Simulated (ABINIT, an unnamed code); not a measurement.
# SrTaNO2 (Pmm2): one start, several treatments of the self-energy

Wanted: the gap of SrTaNO2 (Pmm2) under several approximations, with cost.

Method: LDA and many-body steps on it, plane waves, in ABINIT 10.8.3.

## (1) The starting structure

It takes space group Pmm2 (No. 25, orthorhombic). Conventional cell: a = 4.055 Å, b = 4.098 Å, c = 4.076 Å, α = 90.00°, β = 90.00°, γ = 90.00°. Nearest to Sr lie 4 N at 2.81 to 2.94 Å and 8 O at 2.88 to 2.89 Å. Nearest to Ta lie 4 O at 1.98 to 2.09 Å and 2 N at 2.05 Å. Nearest to N lie 2 Ta at 2.05 Å and 4 Sr at 2.81 to 2.94 Å. O has 2 Ta at 2.03 Å and 4 Sr at 2.89 Å nearest. Nearest to O lie 2 Ta at 1.98 to 2.09 Å and 4 Sr at 2.88 Å. Farther neighbours and most contacts between anions are not listed.

The cell and positions are those that the Materials Project relaxed with its own functionals (PBE, PBE+U or r2SCAN), kept fixed. Spin-orbit coupling is left out unless a step names it.

## (2) Empty states on the mesh, 2×2×2 mesh, 142 bands

This step: ABINIT 10.8.3; DFT, LDA, plane waves, norm-conserving pseudopotentials.

The sums over transitions need many empty states on a uniform mesh; this step solves for them.

The input, run.abi:

```
acell 3*1.0 Angstrom
rprim 
  4.055456000000 0.000000000000 0.000000000000
  0.000000000000 4.097852000000 0.000000000000
  0.000000000000 0.000000000000 4.075672000000
ntypat 4
znucl 38 73 7 8
natom 5
typat 1 2 3 4 4
xred 
  0.000000000000 0.000000000000 0.004458000000
  0.500000000000 0.500000000000 0.511321000000
  0.500000000000 0.000000000000 0.481143000000
  0.000000000000 0.500000000000 0.504843000000
  0.500000000000 0.500000000000 0.998236000000
pp_dirpath "pseudos"
pseudos "Sr.upf, Ta.upf, N.upf, O.upf"
ecut 36
ngkpt 2 2 2
nshiftk 1
shiftk 0 0 0
kptopt 1
chksymbreak 0
iscf -2
irdden 1
istwfk *1
nband 142
nbdbuf 12
tolwfr 1e-09
nstep 60
prtvol 0
indata_prefix "in"
outdata_prefix "out"
tmpdata_prefix "tmp"
```

Run with:

```sh
OMP_NUM_THREADS=1 mpirun -n 4 abinit run.abi > log
```

Numbers of over 12 decimals in the logs are rounded to 6 here.

Log:

```text
.Version 10.8.3 of ABINIT. v10.8.2 released Aug 2026.

 Symmetries : space group Pm m 2 (# 25); Bravais oP (primitive ortho.)
[... echo of the input left out ...]
== DATASET  1 ==================================================================
-   mpi_nproc: 4, omp_nthreads: 1 (-1 if OMP is not activated)

--- !DatasetInfo
iteration_state: {dtset: 1, }
dimensions: {natom: 5, nkpt: 8, mband: 142, nsppol: 1, nspinor: 1, nspden: 1, mpw: 4732, }
cutoff_energies: {ecut:  36.0, pawecutdg:  -1.0, }
[...]
2.74345    2.75058    2.77445    2.84993    2.86223    2.86473    2.87000    2.87848
   2.88061    2.88540    2.88989    2.89321    2.89355    2.90010    2.90685    2.90707
   2.92537    2.97620    3.03206    3.04641    3.07385    3.09102
 prteigrs : prtvol=0 or 1, do not print more k-points.

== END DATASET(S) ==============================================================
================================================================================

 -outvars: echo values of variables after computation  --------
            nband         142
             nkpt           8
          spgroup          25
 [... the other variables as echoed above ...]

 Calculation completed.
```

It took 56 s on 4 MPI ranks of Arm Neoverse V2, shared host; peak memory 0.39 GiB; 3.7 min of CPU time.

This step gave:

| Property | Result |
| --- | --- |
| gap | 0.7105 eV |
| k of the valence top | 0, 0, 0.5 |
| k of the conduction bottom | 0, 0, 0 |
| least direct gap | 0.9023 eV |
| k points computed | 8 |
| lowest point of the top converged band, above the valence top | 68.1749 eV |

On this mesh the gap is 0.710 eV.

The density comes from a self-consistent run that is not shown.

## (3) Screening, 2×2×2 mesh, 64 bands, screening to 114.3 eV

The RPA dielectric matrix is built and inverted for each q.

This step: RPA screening on LDA, plane waves, norm-conserving pseudopotentials.

run.abi: that of step 2 with these lines changed.

```diff
@@ -23,10 +23,11 @@
 chksymbreak 0
-iscf -2
-irdden 1
 istwfk *1
-nband 142
-nbdbuf 12
-tolwfr 1e-09
-nstep 60
-prtvol 0
+occopt 1
+irdwfk 1
+optdriver 3
+nband 64
+ecuteps 4.2
+inclvkb 2
+awtr 1
+symchi 1
 indata_prefix "in"
```

Log:

```text
.Version 10.8.3 of ABINIT. v10.8.2 released Aug 2026.

 Symmetries : space group Pm m 2 (# 25); Bravais oP (primitive ortho.)
[... echo of the input left out ...]
== DATASET  1 ==================================================================
-   mpi_nproc: 4, omp_nthreads: 1 (-1 if OMP is not activated)

--- !DatasetInfo
iteration_state: {dtset: 1, }
dimensions: {natom: 5, nkpt: 8, mband: 64, nsppol: 1, nspinor: 1, nspden: 1, mpw: 4732, }
cutoff_energies: {ecut:  36.0, pawecutdg:  -1.0, }
electrons: {nelect:   4.00000000E+01, charge:   0.00000000E+00, occopt:   1.00000000E+00, tsmear:   1.00000000E-02, }

 SCREENING: Calculation of the susceptibility and dielectric matrices

 Based on a program developped by R.W. Godby, V. Olevano, G. Onida, and L. Reining.
 Incorporated in ABINIT by V. Olevano, G.-M. Rignanese, and M. Torrent.
.Using double precision arithmetic ; gwpc =  8

[... cell and pseudopotentials left out ...]
--------------------------------------------------------------------------------

 ==== K-mesh for the wavefunctions ====
 Number of points in the irreducible wedge :     8
[... list of points left out ...]
 Together with  4 symmetry operations and time-reversal symmetry
 yields     8 points in the full Brillouin Zone.

 ==== Q-mesh for the screening function ====
 Number of points in the irreducible wedge :     8
[... list of points left out ...]
 Together with  4 symmetry operations and time-reversal symmetry
 yields     8 points in the full Brillouin Zone.

 setmesh: FFT mesh size selected  =    27x   27x   27
          total number of points  =        19683

 vcoul_init : cutoff-mode = AUXILIARY_FUNCTION
 q-points for optical limit:   1
     1)      0.000010    0.000020    0.000030

- screening: taking advantage of time-reversal symmetry
- Maximum band index for partially occupied states nbvw = 20
- Remaining bands to be divided among processors   nbcw = 44
- Number of bands treated by each node ~11

 Number of electrons calculated from density =   40.0000; Expected =   40.0000
 average of density, n =  0.087512
 r_s =    1.3973
 omega_plasma =   28.5358 [eV]

 calculating chi0 at frequencies [eV] :
  1    0.000000E+00    0.000000E+00
  2    0.000000E+00    2.853578E+01

--------------------------------------------------------------------------------
  q-point number  1        q = ( 0.000000, 0.000000, 0.000000) [r.l.u.]
--------------------------------------------------------------------------------
[... chi0 elements left out ...]
 For q-point:  0.000010 0.000020 0.000030
  dielectric constant =  24.3706
  dielectric constant without local fields =  27.7334

  Average fulfillment of the sum rule on Im[epsilon] for q-point    1 :     47.30  [%]
[... wings left out ...]
  q-point number  2        q = ( 0.500000, 0.000000, 0.000000) [r.l.u.]
--------------------------------------------------------------------------------
[... chi0 elements left out ...]
  Average fulfillment of the sum rule on Im[epsilon] for q-point    2 :     60.16  [%]

 [... 6 further q-points ...]
```

Run time: 13 s. Hardware: 4 MPI ranks; peak memory 0.81 GiB; 50 s of CPU time.

This step gave:

```
ε∞ with local fields, on this mesh, along the program's q direction : 24.37
the same without local fields                                       : 27.73
plasma frequency                                                    : 28.54 eV
plane waves in the screening matrix                                 : 179
```

Local fields lower ε∞ by 12 %. On a Γ-centred mesh this coarse the value itself is usually too large, while a short band sum pulls it down.

## (4) G0W0, Godby-Needs plasmon pole

The self-energy is evaluated for the states that the input lists, and the levels follow from it, in one-shot runs by the linearised quasiparticle equation.

This step: G0W0 on LDA, plane waves, norm-conserving pseudopotentials.

run.abi: that of step 3 with these lines changed.

```diff
@@ -26,8 +26,17 @@
 irdwfk 1
-optdriver 3
+optdriver 4
 nband 64
+gwcalctyp 0
+ecutsigx 36
+symsigma 1
+nkptgw 2
+kptgw 
+  0.0000000000 0.0000000000 0.5000000000
+  0.0000000000 0.0000000000 0.0000000000
+bdgw 
+  19 22
+  19 22
 ecuteps 4.2
-inclvkb 2
-awtr 1
-symchi 1
+irdscr 1
+ppmodel 1
 indata_prefix "in"
```

Log:

```text
.Version 10.8.3 of ABINIT. v10.8.2 released Aug 2026.

 Symmetries : space group Pm m 2 (# 25); Bravais oP (primitive ortho.)
[... echo of the input left out ...]
== DATASET  1 ==================================================================
-   mpi_nproc: 4, omp_nthreads: 1 (-1 if OMP is not activated)

--- !DatasetInfo
iteration_state: {dtset: 1, }
dimensions: {natom: 5, nkpt: 8, mband: 64, nsppol: 1, nspinor: 1, nspden: 1, mpw: 4732, }
cutoff_energies: {ecut:  36.0, pawecutdg:  -1.0, }
electrons: {nelect:   4.00000000E+01, charge:   0.00000000E+00, occopt:   1.00000000E+00, tsmear:   1.00000000E-02, }

 SIGMA: Calculation of the GW corrections

 Based on a program developped by R.W. Godby, V. Olevano, G. Onida, and L. Reining.
 Incorporated in ABINIT by V. Olevano, G.-M. Rignanese, and M. Torrent.
.Using double precision arithmetic ; gwpc =  8

[... cell and pseudopotentials left out ...]
--------------------------------------------------------------------------------

 ==== K-mesh for the wavefunctions ====
 Number of points in the irreducible wedge :     8
[... list of points left out ...]
 Together with  4 symmetry operations and time-reversal symmetry
 yields     8 points in the full Brillouin Zone.

 ==== Q-mesh for screening function ====
 Number of points in the irreducible wedge :     8
[... list of points left out ...]
 Together with  4 symmetry operations and time-reversal symmetry
 yields     8 points in the full Brillouin Zone.

 vcoul_init : cutoff-mode = AUXILIARY_FUNCTION
 q-points for optical limit:   1
     1)      0.000010    0.000020    0.000030
 setmesh: FFT mesh size selected  =    45x   45x   45
          total number of points  =        91125

 Number of electrons calculated from density =   40.0000; Expected =   40.0000
 average of density, n =  0.087512
 r_s =    1.3973
 omega_plasma =   28.5358 [eV]

 === KS Band Gaps ===
  >>>> For spin  1
   Minimum direct gap =   0.9024 [eV], located at k-point      :   0.0000  0.0000  0.0000
   Fundamental gap    =   0.7104 [eV], Top of valence bands at :   0.0000  0.0000  0.5000
                                       Bottom of conduction at :   0.0000  0.0000  0.0000
 SIGMA fundamental parameters:
 PLASMON POLE MODEL  1
 number of plane-waves for SigmaX                 4729
 number of plane-waves for SigmaC and W            179
 number of plane-waves for wavefunctions          4729
 number of bands                                    64
 number of independent spin polarizations            1
 number of spinorial components                      1
 number of k-points in IBZ                           8
 number of q-points in IBZ                           8
 number of symmetry operations                       4
 number of k-points in BZ                            8
 number of q-points in BZ                            8
 number of frequencies for dSigma/dE                 9
 frequency step for dSigma/dE [eV]                0.25
 number of omega for Sigma on real axis              0
 max omega for Sigma on real axis  [eV]           0.00
 zcut for avoiding poles [eV]                     0.10

 EPSILON^-1 parameters (SCR file):
 dimension of the eps^-1 matrix on file            179
 dimension of the eps^-1 matrix used               179
 number of plane-waves for wavefunctions          4729
 number of bands                                    64
 number of q-points in IBZ                           8
 number of frequencies                               2
 number of real frequencies                          1
 number of imag frequencies                          1

 matrix elements of self-energy operator (all in [eV])

 Perturbative Calculation

--- !SelfEnergy_ee
iteration_state: {dtset: 1, }
kpoint     : [   0.000,    0.000,    0.500, ]
spin       : 1
KS_gap     :    1.137
QP_gap     :    2.098
Delta_QP_KS:    0.961
data: !SigmaeeData |
     Band     E0 <VxcDFT>   SigX SigC(E0)      Z dSigC/dE  Sig(E)    E-E0       E
       19   7.064 -16.062 -19.457   4.102   0.775  -0.290 -15.514   0.548   7.611
       20   7.802 -18.075 -21.819   4.597   0.773  -0.293 -17.415   0.659   8.461
       21   8.939 -14.907  -8.894  -4.016   0.811  -0.232 -13.287   1.620  10.559
       22  11.146 -17.463 -11.069  -4.099   0.789  -0.268 -15.653   1.810  12.956

--- !SelfEnergy_ee
iteration_state: {dtset: 1, }
kpoint     : [   0.000,    0.000,    0.000, ]
spin       : 1
KS_gap     :    0.902
QP_gap     :    1.755
Delta_QP_KS:    0.853
data: !SigmaeeData |
     Band     E0 <VxcDFT>   SigX SigC(E0)      Z dSigC/dE  Sig(E)    E-E0       E
       19   7.595 -16.259 -19.414   3.933   0.774  -0.291 -15.657   0.602   8.197
       20   7.610 -17.146 -20.092   3.871   0.783  -0.277 -16.422   0.725   8.335
       21   8.513 -14.565  -8.585  -4.040   0.813  -0.230 -12.987   1.577  10.090
       22   8.638 -14.463  -8.612  -3.930   0.815  -0.228 -12.898   1.565  10.203

== END DATASET(S) ==============================================================
================================================================================

 -outvars: echo values of variables after computation  --------
           etotal      0.0000000000E+00
            nband          64
             nkpt           8
          spgroup          25
 [... the other variables as echoed above ...]

 Calculation completed.
```

Wall time 5.1 s (4 MPI ranks); peak memory 0.5 GiB; 20 s of CPU time.

This step gave:

- G0W0 gap on the points computed: 1.629 eV
- starting gap on the mesh: 0.7105 eV
- k of the valence top: 0, 0, 0.5
- k of the conduction bottom: 0, 0, 0
- Z at the valence top: 0.773
- Z at the conduction bottom: 0.813
- least direct G0W0 gap on the computed points: 1.755 eV

The gap on the mesh goes from 0.71 eV to 1.63 eV, a correction of +0.92 eV.

## (5) G0W0, Engel-Farid plasmon pole

run.abi: that of step 4 with these lines changed.

```diff
@@ -40,3 +40,3 @@
 irdscr 1
-ppmodel 1
+ppmodel 4
 indata_prefix "in"
```

Log:

```text
.Version 10.8.3 of ABINIT. v10.8.2 released Aug 2026.

 Symmetries : space group Pm m 2 (# 25); Bravais oP (primitive ortho.)
[... echo of the input left out ...]
== DATASET  1 ==================================================================
-   mpi_nproc: 4, omp_nthreads: 1 (-1 if OMP is not activated)

--- !DatasetInfo
iteration_state: {dtset: 1, }
dimensions: {natom: 5, nkpt: 8, mband: 64, nsppol: 1, nspinor: 1, nspden: 1, mpw: 4732, }
cutoff_energies: {ecut:  36.0, pawecutdg:  -1.0, }
electrons: {nelect:   4.00000000E+01, charge:   0.00000000E+00, occopt:   1.00000000E+00, tsmear:   1.00000000E-02, }

 SIGMA: Calculation of the GW corrections

 Based on a program developped by R.W. Godby, V. Olevano, G. Onida, and L. Reining.
 Incorporated in ABINIT by V. Olevano, G.-M. Rignanese, and M. Torrent.
.Using double precision arithmetic ; gwpc =  8

[... cell and pseudopotentials left out ...]
--------------------------------------------------------------------------------

 ==== K-mesh for the wavefunctions ====
 Number of points in the irreducible wedge :     8
[... list of points left out ...]
 Together with  4 symmetry operations and time-reversal symmetry
 yields     8 points in the full Brillouin Zone.

 ==== Q-mesh for screening function ====
 Number of points in the irreducible wedge :     8
[... list of points left out ...]
 Together with  4 symmetry operations and time-reversal symmetry
 yields     8 points in the full Brillouin Zone.

 vcoul_init : cutoff-mode = AUXILIARY_FUNCTION
 q-points for optical limit:   1
     1)      0.000010    0.000020    0.000030
 setmesh: FFT mesh size selected  =    45x   45x   45
          total number of points  =        91125

 Number of electrons calculated from density =   40.0000; Expected =   40.0000
[...]
number of omega for Sigma on real axis              0
 max omega for Sigma on real axis  [eV]           0.00
 zcut for avoiding poles [eV]                     0.10

 EPSILON^-1 parameters (SCR file):
 dimension of the eps^-1 matrix on file            179
 dimension of the eps^-1 matrix used               179
 number of plane-waves for wavefunctions          4729
 number of bands                                    64
 number of q-points in IBZ                           8
 number of frequencies                               2
 number of real frequencies                          1
 number of imag frequencies                          1

 matrix elements of self-energy operator (all in [eV])

 Perturbative Calculation

--- !SelfEnergy_ee
iteration_state: {dtset: 1, }
kpoint     : [   0.000,    0.000,    0.500, ]
spin       : 1
KS_gap     :    1.137
QP_gap     :    2.082
Delta_QP_KS:    0.946
data: !SigmaeeData |
     Band     E0 <VxcDFT>   SigX SigC(E0)      Z dSigC/dE  Sig(E)    E-E0       E
       19   7.064 -16.062 -19.457   4.046   0.790  -0.266 -15.548   0.514   7.577
       20   7.802 -18.075 -21.819   4.586   0.788  -0.269 -17.411   0.663   8.465
       21   8.939 -14.907  -8.894  -4.062   0.825  -0.213 -13.298   1.609  10.548
[...]
--- !SelfEnergy_ee
iteration_state: {dtset: 1, }
kpoint     : [   0.000,    0.000,    0.000, ]
spin       : 1
KS_gap     :    0.902
QP_gap     :    1.749
Delta_QP_KS:    0.847
data: !SigmaeeData |
     Band     E0 <VxcDFT>   SigX SigC(E0)      Z dSigC/dE  Sig(E)    E-E0       E
[...]
21   8.513 -14.565  -8.585  -4.092   0.826  -0.211 -13.006   1.559  10.072
       22   8.638 -14.463  -8.612  -3.987   0.827  -0.209 -12.921   1.542  10.180

== END DATASET(S) ==============================================================
================================================================================

 -outvars: echo values of variables after computation  --------
           etotal      0.0000000000E+00
            nband          64
             nkpt           8
          spgroup          25
 [... the other variables as echoed above ...]

 Calculation completed.
```

It took 4.5 s on 4 MPI ranks; peak memory 0.47 GiB.

Numbers from this step:

```yaml
g0w0_gap_on_the_points_computed: 1.607 eV
starting_gap_on_the_mesh: 0.7105 eV
k_of_the_valence_top: 0, 0, 0.5
k_of_the_conduction_bottom: 0, 0, 0
z_at_the_valence_top: 0.788
z_at_the_conduction_bottom: 0.826
least_direct_g0w0_gap_on_the_computed_points: 1.75 eV
```

Against G0W0 in ABINIT (2×2×2 mesh, 64 bands, screening to 114.3 eV, Godby-Needs plasmon pole), the gap moves by −0.022 eV.

## (6) G0W0, von der Linden-Horsch plasmon pole

run.abi: that of step 5 with these lines changed.

```diff
@@ -40,3 +40,3 @@
 irdscr 1
-ppmodel 4
+ppmodel 3
 indata_prefix "in"
```

Log:

```text
.Version 10.8.3 of ABINIT. v10.8.2 released Aug 2026.

 Symmetries : space group Pm m 2 (# 25); Bravais oP (primitive ortho.)
[... echo of the input left out ...]
== DATASET  1 ==================================================================
-   mpi_nproc: 4, omp_nthreads: 1 (-1 if OMP is not activated)

--- !DatasetInfo
iteration_state: {dtset: 1, }
dimensions: {natom: 5, nkpt: 8, mband: 64, nsppol: 1, nspinor: 1, nspden: 1, mpw: 4732, }
cutoff_energies: {ecut:  36.0, pawecutdg:  -1.0, }
[...]
Band     E0 <VxcDFT>   SigX SigC(E0)      Z dSigC/dE  Sig(E)    E-E0       E
[...]
21   8.513 -14.565  -8.585  -4.194   0.857  -0.167 -13.035   1.530  10.043
       22   8.638 -14.463  -8.612  -4.096   0.858  -0.165 -12.956   1.507  10.145

== END DATASET(S) ==============================================================
================================================================================

 -outvars: echo values of variables after computation  --------
           etotal      0.0000000000E+00
            nband          64
             nkpt           8
          spgroup          25
 [... the other variables as echoed above ...]

 Calculation completed.
```

Elapsed: 4.5 s, on 4 MPI ranks; peak memory 0.47 GiB; 17 s of CPU time.

This step gave:

```yaml
g0w0_gap_on_the_points_computed: 1.571 eV
starting_gap_on_the_mesh: 0.7105 eV
k_of_the_valence_top: 0, 0, 0.5
k_of_the_conduction_bottom: 0, 0, 0
least_direct_g0w0_gap_on_the_computed_points: 1.736 eV
```

Against G0W0 in ABINIT (2×2×2 mesh, 64 bands, screening to 114.3 eV, Godby-Needs plasmon pole), the gap moves by −0.058 eV.

(Continued in part 2 of 2.)

[Paths, hosts, dates, memory and timing lines, banners, echoed tables and standing remarks are left out of the program output.]

[Logs are printed without paths, hosts, clocks, repeated set-up lines and the standing remarks that a program may print on its own settings, such as how far it seeks lower states.]

[Runs of the session that timed out or met a known fault of the program may be left out.]

[Hosts, paths, dates, database ids (printed as entryN), source tags and the programs' standing remarks are cut or masked in the printed files.]

[G0W0 gaps are taken among the corrected bands and points alone; a level outside them can change the order at an edge.]

[Where the unnamed code stands beside ABINIT at settings called matched, ABINIT's density can come from a denser mesh and the files from another edition; pairs whose starting gaps differed by over 0.03 eV were left out, so agreement reads better than it is.]
